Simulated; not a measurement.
## BN under uniaxial strain along [110]

How do the gap, the valleys and the masses of BN change under stress along [110]? The cell was relaxed beforehand at this level; its volume lies 1.4 % under that of the starting entry.

Program: an electronic-structure code. Level of theory: DFT r2SCAN, scalar-relativistic, plane waves, PAW; PAW set soft_1. Results are calculated unless marked as measured.

### 1. The starting structure

The structure is cubic, space group F-43m (No. 216). Conventional cell: a = 3.609 Å, b = 3.609 Å, c = 3.609 Å, α = 90.00°, β = 90.00°, γ = 90.00°. Nearest to B lie 4 N at 1.56 Å. N has 4 B at 1.56 Å nearest. Farther neighbours and most contacts between anions are not listed.

### 2. Tighter thresholds

The runs that follow take small differences, which need a base closer to rest than an ordinary relaxation gives.

File input.yaml:

```yaml
crystal:
  lattice:
    - [0.0, 1.8043631375, 1.8043631375]
    - [1.8043631375, 0.0, 1.8043631375]
    - [1.8043631375, 1.8043631375, 0.0]
  atoms:
    - { symbol: B, position: [0.0, 0.0, 0.0] }
    - { symbol: "N", position: [0.25, 0.25, 0.25] }
kpoints:
  mp_grid: { grid: [8, 8, 8] }
hamiltonian:
  xc: r2scan
  pseudopotentials: { kind: paw, paw: { folder: soft_1 } }
scf:
  occupations: { method: fixed }
output:
  forces: true
  stress: true
  eigenvalues: true
relax:
  adjacent_minimum: "off"
  f_tol: 0.001
  max_steps: 60
  cell: { stress_tol: 0.01 }
```

The run is started by

```bash
$ dft run input.yaml --threads 4 --pin off --max-ram 9216MiB --backend cpu --events-out ev --progress --plain --runs-dir out
```

Numbers of over 12 decimals in the logs are rounded to 6 here.

Log:

```text
Engine: dft, aarch64-unknown-linux-gnu
Pseudopotentials: kind: paw
Pseudopotential: B, paw, valence charge 3, recommended cutoff 500 eV (meta_gga), soft_1/B.paw
Pseudopotential: N, paw, valence charge 5, recommended cutoff 500 eV (meta_gga), soft_1/N.paw
Functional definition: r2SCAN
  parameter k0 = 0.174
  parameter k1 = 0.065
  parameter a1 = 4.9479
  exchange = r2scan_x(k0 = k0, k1 = k1, a1 = a1)
[...]
--- Relaxed structure (3 steps of the walk, 3 accepted, 1 SCFs on fresh bases) ---
  F+E_penalty+E_count = -544.00923922 eV   max|allowed force component| = 1.252e-16 eV/Å   (the final SCF, on the basis selected at the relaxed cell)
  cell:  # Å, volume = 11.7504 Å³
    - [0, 1.804433, 1.804433]
    - [1.804433, 0, 1.804433]
    - [1.804433, 1.804433, 0]
  atoms:
    - { symbol: B, position: [0, 0, 0] }
    - { symbol: N, position: [0.25, 0.25, 0.25] }
[key lines of the parts left out:]
SCF converged after 4 iterations
Free energy (F): -544.009239 eV
Fermi energy:    11.080307 eV
P = ⅓ Tr σ = 0.0004 GPa (0.004 kbar)
```

The job ended after 1.5 s (4 threads of Arm Neoverse V1, shared host; peak memory 0.29 GiB).

Little changed from the start: no atom moved by 0.005 Å and no cell edge by 0.1 %.

A gap read on the k-mesh alone can miss the band edges.

Numbers from this step:

| Item | Value |
| --- | --- |
| free energy | -544.0092 eV |
| pressure | 3.57e-4 GPa |
| energy per atom | -272.0046 eV |
| volume per atom | 5.875 Å³/atom |
| VBM k | 0, 0, 0 |
| CBM k | 0, -0.5, -0.5 |
| gap on the ground-state mesh | 4.994 eV |
| direct gap on the ground-state mesh | 9.581 eV |

### 3. Cell, strain +0 %

A single point: the atoms stay put, and the electrons are solved self-consistently.

The unstrained member of the series.

input.yaml, the sections that differ from step 2:

```yaml
crystal:
  lattice:
    - [0.0, 1.8044334624, 1.8044334624]
    - [1.8044334624, 0.0, 1.8044334624]
    - [1.8044334624, 1.8044334624, 0.0]
  atoms:
    - { symbol: B, position: [0.0, 0.0, 0.0] }
    - { symbol: "N", position: [0.25, 0.25, 0.25] }
scf:
  occupations: { method: gaussian, width: 0.02 }
# kpoints, hamiltonian, output: as in step 2
# relax: removed
```

Log:

```text
[...]
Crystal: 2 atoms, lattice volume = 11.750 Å³
Basis set: ecut = 500 eV, 307 PW (Γ), exchange–correlation on 80×80×80 points (64 copies of the dense FFT grid, shifted against one another)
Bands: 8, of which v1, the nominal top of the filled ones, is band 4 counted from 1 (3 counted from 0)
Symmetry: 24 space group operations
[...]
k-points: 29 of 512 (time reversal used)
[...]
Free energy (F): -544.009239 eV
[...]
Internal energy: -544.009239 eV  (E = F + TS)
E sigma→0 (E₀):  -544.009239 eV
Fermi energy:    13.577454 eV
[...]
--- Stress (GPa, compression-positive) ---
        0.000685      -0.000000      -0.000000
        0.000000       0.000685       0.000000
       -0.000000       0.000000       0.000685
  P = ⅓ Tr σ = 0.0007 GPa (0.007 kbar)
--- Band table (eV; the first three rows and the last of 29) ---
[...]
[key lines of the parts left out:]
SCF converged after 7 iterations
```

Elapsed: 0.52 s, on 4 threads; peak memory 0.28 GiB.

The pressure is 0.00 GPa.

The run ends at a pressure of 0.00 GPa.

### 4. Band edges, strain +0 %

The curvature is taken from levels at small steps around each extremum, in 13 directions and at two step lengths.

input.yaml, the sections that differ from step 3:

```yaml
scf:
  occupations: { method: gaussian, width: 0.01 }
  n_extra_bands: 8
output:
  eigenvalues: true
  eigenstates:
    kpoints:
      - [0.0, -0.5, -0.5]
      - [0.0, -0.497702524, -0.497702524]
      - [0.002297476, -0.5, -0.497702524]
      - [0.002297476, -0.497702524, -0.5]
      - [0.001624561, -0.498375439, -0.496750878]
      - [-0.001624561, -0.498375439, -0.5]
      - [0.001624561, -0.496750878, -0.498375439]
      - [-0.001624561, -0.5, -0.498375439]
      [... 98 more points cut here ...]
checkpoint:
  read: start.run
  write: ck
  compress: false
  write_wavefunctions: false
  write_every: 100000
# crystal, kpoints, hamiltonian: as in step 3
```

Log:

```text
[...]
Crystal: 2 atoms, lattice volume = 11.750 Å³
Basis set: ecut = 500 eV, 307 PW (Γ), exchange–correlation on 80×80×80 points (64 copies of the dense FFT grid, shifted against one another)
Bands: 12, of which v1, the nominal top of the filled ones, is band 4 counted from 1 (3 counted from 0)
Symmetry: 24 space group operations
[...]
k-points: 29 of 512 (time reversal used)
[...]
Fermi energy:    13.577430 eV
[...]
--- Band table (eV; the first three rows and the last of 29) ---
  k-point 0: bands = [-10.2707, 11.0803, 11.0803, 11.0803, 20.6611, 20.6611, 20.6611, 22.1797, ... 4 higher]
  k-point 1: bands = [-9.8771, 9.1149, 10.6866, 10.6866, 21.0344, 21.2623, 21.2623, 23.4499, ... 4 higher]
  k-point 2: bands = [-8.7373, 5.3425, 9.9078, 9.9078, 21.4608, 22.2573, 22.2573, 25.6846, ... 4 higher]
  k-point 28: bands = [-4.2345, 3.0877, 3.8399, 4.3708, 21.4494, 25.3939, 26.5870, 26.7248, ... 4 higher]
[key lines of the parts left out:]
SCF converged after 2 iterations
Free energy (F): -544.009239 eV
```

Wall time 0.85 s (4 threads); peak memory 0.26 GiB.

Principal masses from central differences at 0.008 and 0.03 1/Å; none where several bands meet, where no mass tensor could be fitted or where the gap at the point is too small for a parabola. Band extrema:

```csv
band,point,k1,k2,k3,valleys in the zone,degeneracy,E - E_VBM (eV),direct gap there (eV),m1 (m_e),m2 (m_e),m3 (m_e),DOS mass of one valley (m_e),conductivity mass (m_e),non-parabolicity (1/eV)
conduction,X,0,-0.5,-0.5,3,1,4.994,10.11,0.291,0.291,0.871,0.42,0.375,-
valence,Γ,0,0,0,1,3,0,9.581,-,-,-,-,-,-
```

The gap is 4.994 eV.

### 5. Cell, strain -0.5 %

The strain along the axis is imposed. The two axes across it are adjusted in a few runs until their stresses vanish, with the ions relaxed where symmetry leaves them free; the last run is shown.

input.yaml, the sections that differ from step 4:

```yaml
crystal:
  lattice:
    - [-0.0044840528, 1.7998953479, 1.8063570286]
    - [1.7998953479, -0.0044840528, 1.8063570286]
    - [1.7954112951, 1.7954112951, 0.0]
  atoms:
    - { symbol: B, position: [0.0, 0.0, 0.0] }
    - { symbol: "N", position: [0.25, 0.25, 0.25] }
scf:
  occupations: { method: gaussian, width: 0.02 }
output:
  forces: true
  stress: true
  eigenvalues: true
relax:
  adjacent_minimum: "off"
  f_tol: 0.001
  max_steps: 60
# kpoints, hamiltonian: as in step 4
# checkpoint: removed
```

Log:

```text
[...]
P = ⅓ Tr σ = 1.5737 GPa (15.737 kbar)
--- Band table (eV; the first three rows and the last of 95) ---
[...]
--- Relaxed structure (3 steps of the walk, 3 accepted, 0 SCFs on fresh bases) ---
  F+E_penalty+E_count = -544.00838740 eV   max|allowed force component| = 4.739e-6 eV/Å
  atoms:
    - { symbol: B, position: [-2.4746021127056742e-5, -2.4746021127056742e-5, 2.4746021127056742e-5] }
    - { symbol: N, position: [0.250025, 0.250025, 0.249975] }
[key lines of the parts left out:]
SCF converged after 2 iterations
Free energy (F): -544.008387 eV
Fermi energy:    13.645846 eV
```

Run time: 2.7 s. Hardware: 4 threads; peak memory 0.31 GiB; 9.7 s of CPU time.

No atom moved by 0.005 Å in the relaxation.

With a free strain of -0.00 % and +0.11 %, built into this cell, the stress on the free axes is gone.

### 6. Band edges, strain -0.5 %

File input.yaml:

```yaml
crystal:
  lattice:
    - [-0.0044840528, 1.7998953479, 1.8063570286]
    - [1.7998953479, -0.0044840528, 1.8063570286]
    - [1.7954112951, 1.7954112951, 0.0]
  atoms:
    - { symbol: B, position: [-2.4746e-05, -2.4746e-05, 2.4746e-05] }
    - { symbol: "N", position: [0.250024746, 0.250024746, 0.249975254] }
kpoints:
  mp_grid: { grid: [8, 8, 8] }
hamiltonian:
  xc: r2scan
  pseudopotentials: { kind: paw, paw: { folder: soft_1 } }
scf:
  occupations: { method: gaussian, width: 0.01 }
  n_extra_bands: 8
output:
  eigenvalues: true
  eigenstates:
    kpoints:
      - [0.0, 0.5, 0.5]
      - [-5.709e-06, 0.502291698, 0.502285989]
      - [0.002291698, 0.499994291, 0.502285989]
      - [0.002299925, 0.502299925, 0.5]
      - [0.001616438, 0.501616438, 0.503232876]
      - [-0.001624512, 0.501624512, 0.5]
      - [0.001622256, 0.503246768, 0.501616438]
      - [-0.00163033, 0.499994182, 0.501616438]
      [... 151 more points cut here ...]
checkpoint:
  read: start.run
  write: ck
  compress: false
  write_wavefunctions: false
  write_every: 100000
```

Log:

```text
[...]
Crystal: 2 atoms, lattice volume = 11.704 Å³
Basis set: ecut = 500 eV, 299 PW (Γ), exchange–correlation on 80×80×80 points (64 copies of the dense FFT grid, shifted against one another)
Bands: 12, of which v1, the nominal top of the filled ones, is band 4 counted from 1 (3 counted from 0)
Symmetry: 4 space group operations
[...]
k-points: 95 of 512 (time reversal used)
[...]
Fermi energy:    13.645868 eV
[...]
--- Band table (eV; the first three rows and the last of 95) ---
  k-point 0: bands = [-10.2528, 11.1200, 11.1445, 11.1692, 20.6690, 20.7554, 20.8047, 22.3201, ... 4 higher]
  k-point 1: bands = [-9.8563, 9.1921, 10.7324, 10.7498, 21.1046, 21.2810, 21.3892, 23.6194, ... 4 higher]
  k-point 2: bands = [-8.7079, 5.4119, 9.9340, 9.9715, 21.5256, 22.2984, 22.3714, 25.8401, ... 4 higher]
  k-point 94: bands = [-4.5144, 1.7307, 5.9912, 6.0883, 16.1853, 21.0829, 30.5780, 30.5840, ... 4 higher]
[key lines of the parts left out:]
SCF converged after 2 iterations
Free energy (F): -544.008387 eV
```

The job ended after 1.5 s (4 threads; peak memory 0.28 GiB; 5.2 s of CPU time).

Principal masses from central differences at 0.008 and 0.03 1/Å; none where several bands meet, where no mass tensor could be fitted or where the gap at the point is too small for a parabola; none for the valence maximum, since another band lies close below it and the curvature changes within a few kT or between the two step lengths. Band extrema:

```csv
band,point,k1,k2,k3,valleys in the zone,degeneracy,E - E_VBM (eV),direct gap there (eV),m1 (m_e),m2 (m_e),m3 (m_e),DOS mass of one valley (m_e),conductivity mass (m_e),non-parabolicity (1/eV)
conduction,X,0,0.5,0.5,2,1,4.953,10.13,0.291,0.292,0.867,0.419,0.374,-
conduction,X,0.5,0.5,0,1,1,5.016,10.1,0.284,0.298,0.875,0.42,0.374,-
valence,Γ,0,0,0,1,1,0,9.5,-,-,-,-,-,-
```

The gap is 4.953 eV, -41 meV against the first member of the series.

### 7. Cell, strain +0.5 %

input.yaml, the sections that differ from step 6:

```yaml
crystal:
  lattice:
    - [0.0044840528, 1.8089715769, 1.8025098961]
    - [1.8089715769, 0.0044840528, 1.8025098961]
    - [1.8134556297, 1.8134556297, 0.0]
  atoms:
    - { symbol: B, position: [0.0, 0.0, 0.0] }
    - { symbol: "N", position: [0.25, 0.25, 0.25] }
scf:
  occupations: { method: gaussian, width: 0.02 }
output:
  forces: true
  stress: true
  eigenvalues: true
relax:
  adjacent_minimum: "off"
  f_tol: 0.001
  max_steps: 60
# kpoints, hamiltonian: as in step 6
# checkpoint: removed
```

Log:

```text
[...]
Crystal: 2 atoms, lattice volume = 11.797 Å³
Basis set: ecut = 500 eV, 307 PW (Γ), exchange–correlation on 80×80×80 points (64 copies of the dense FFT grid, shifted against one another)
Bands: 8, of which v1, the nominal top of the filled ones, is band 4 counted from 1 (3 counted from 0)
Symmetry: 4 space group operations
[...]
-2.281282      -2.288767       0.000000
        0.000000       0.000000      -0.000681
  P = ⅓ Tr σ = -1.5261 GPa (-15.261 kbar)
--- Band table (eV; the first three rows and the last of 95) ---
[...]
--- Relaxed structure (3 steps of the walk, 3 accepted, 0 SCFs on fresh bases) ---
  F+E_penalty+E_count = -544.00840962 eV   max|allowed force component| = 1.676e-5 eV/Å
  atoms:
[...]
- { symbol: N, position: [0.249985, 0.249985, 0.250015] }
[key lines of the parts left out:]
SCF converged after 2 iterations
Free energy (F): -544.008410 eV
Fermi energy:    13.501130 eV
```

Elapsed: 3.1 s, on 4 threads; peak memory 0.31 GiB.

Hardly anything moved in the relaxation; the energy changed by under 0.2 meV an atom.

With a free strain of +0.00 % and -0.11 %, built into this cell, the stress on the free axes is gone.

### 8. Band edges, strain +0.5 %

File input.yaml:

```yaml
crystal:
  lattice:
    - [0.0044840528, 1.8089715769, 1.8025098961]
    - [1.8089715769, 0.0044840528, 1.8025098961]
    - [1.8134556297, 1.8134556297, 0.0]
  atoms:
    - { symbol: B, position: [1.54734e-05, 1.54734e-05, -1.54734e-05] }
    - { symbol: "N", position: [0.2499845266, 0.2499845266, 0.2500154734] }
kpoints:
  mp_grid: { grid: [8, 8, 8] }
hamiltonian:
  xc: r2scan
  pseudopotentials: { kind: paw, paw: { folder: soft_1 } }
scf:
  occupations: { method: gaussian, width: 0.01 }
  n_extra_bands: 8
output:
  eigenvalues: true
  eigenstates:
    kpoints:
      - [0.0, 0.5, 0.5]
      - [5.709e-06, 0.502303254, 0.502308963]
      - [0.002303254, 0.500005709, 0.502308963]
      - [0.002295027, 0.502295027, 0.5]
      - [0.001632684, 0.501632684, 0.503265367]
      - [-0.00162461, 0.50162461, 0.5]
      - [0.001626866, 0.503251476, 0.501632684]
      - [-0.001618792, 0.500005818, 0.501632684]
      [... 151 more points cut here ...]
checkpoint:
  read: start.run
  write: ck
  compress: false
  write_wavefunctions: false
  write_every: 100000
```

Log:

```text
[...]
Crystal: 2 atoms, lattice volume = 11.797 Å³
Basis set: ecut = 500 eV, 307 PW (Γ), exchange–correlation on 80×80×80 points (64 copies of the dense FFT grid, shifted against one another)
Bands: 12, of which v1, the nominal top of the filled ones, is band 4 counted from 1 (3 counted from 0)
Symmetry: 4 space group operations
[...]
k-points: 95 of 512 (time reversal used)
[...]
Fermi energy:    13.501130 eV
[...]
--- Band table (eV; the first three rows and the last of 95) ---
  k-point 0: bands = [-10.2885, 10.9944, 11.0155, 11.0403, 20.5196, 20.5533, 20.6538, 22.0558, ... 4 higher]
  k-point 1: bands = [-9.8976, 9.0390, 10.6229, 10.6416, 20.9438, 21.1525, 21.2444, 23.2878, ... 4 higher]
  k-point 2: bands = [-8.7664, 5.2745, 9.8439, 9.8821, 21.3931, 22.1442, 22.2173, 25.5324, ... 4 higher]
  k-point 94: bands = [-4.5438, 1.7268, 5.8378, 5.9320, 15.9619, 20.7907, 30.3338, 30.3406, ... 4 higher]
[key lines of the parts left out:]
SCF converged after 2 iterations
Free energy (F): -544.008410 eV
```

The job ended after 1.7 s (4 threads; peak memory 0.28 GiB).

Principal masses from central differences at 0.008 and 0.03 1/Å; none where several bands meet, where no mass tensor could be fitted or where the gap at the point is too small for a parabola; none for the valence maximum, since another band lies close below it and the curvature changes within a few kT or between the two step lengths. Band extrema:

```csv
band,point,k1,k2,k3,valleys in the zone,degeneracy,E - E_VBM (eV),direct gap there (eV),m1 (m_e),m2 (m_e),m3 (m_e),DOS mass of one valley (m_e),conductivity mass (m_e),non-parabolicity (1/eV)
conduction,X,0,0.5,0.5,2,1,4.987,10.09,0.291,0.292,0.876,0.421,0.375,-
conduction,X,0.5,0.5,0,1,1,4.922,10.03,0.285,0.3,0.867,0.42,0.375,-
valence,Γ,0,0,0,1,1,0,9.479,-,-,-,-,-,-
```

The gap is 4.922 eV, -73 meV against the first member of the series.

### 9. Cell, strain -1 %

input.yaml, the sections that differ from step 8:

```yaml
crystal:
  lattice:
    - [-0.0089681057, 1.7953572334, 1.8082805949]
    - [1.7953572334, -0.0089681057, 1.8082805949]
    - [1.7863891278, 1.7863891278, 0.0]
  atoms:
    - { symbol: B, position: [0.0, 0.0, 0.0] }
    - { symbol: "N", position: [0.25, 0.25, 0.25] }
scf:
  occupations: { method: gaussian, width: 0.02 }
output:
  forces: true
  stress: true
  eigenvalues: true
relax:
  adjacent_minimum: "off"
  f_tol: 0.001
  max_steps: 60
# kpoints, hamiltonian: as in step 8
# checkpoint: removed
```

Log:

```text
[...]
Crystal: 2 atoms, lattice volume = 11.657 Å³
Basis set: ecut = 500 eV, 299 PW (Γ), exchange–correlation on 80×80×80 points (64 copies of the dense FFT grid, shifted against one another)
Bands: 8, of which v1, the nominal top of the filled ones, is band 4 counted from 1 (3 counted from 0)
Symmetry: 4 space group operations
[...]
4.805597       4.797823       0.000000
        0.000000       0.000000       0.004341
  P = ⅓ Tr σ = 3.2000 GPa (32.000 kbar)
--- Band table (eV; the first three rows and the last of 95) ---
[...]
--- Relaxed structure (4 steps of the walk, 4 accepted, 0 SCFs on fresh bases) ---
  F+E_penalty+E_count = -544.00576153 eV   max|allowed force component| = 2.445e-5 eV/Å
  atoms:
[...]
- { symbol: N, position: [0.250059, 0.250059, 0.249941] }
[key lines of the parts left out:]
SCF converged after 2 iterations
Free energy (F): -544.005762 eV
Fermi energy:    13.716091 eV
```

Wall time 3.2 s (4 threads); peak memory 0.31 GiB.

No atom moved by 0.005 Å in the relaxation.

With a free strain of -0.01 % and +0.21 %, built into this cell, the stress on the free axes is gone.

[end of part 1 of 3]

[Launcher and loader lines and one remark on files are left out of these logs.]

[Logs are printed without paths, hosts, clocks, repeated set-up lines and the standing remarks that a program may print on its own settings, such as how far it seeks lower states.]

[Hosts, paths, dates, database ids (printed as entryN), source tags and the programs' standing remarks are cut or masked in the printed files.]
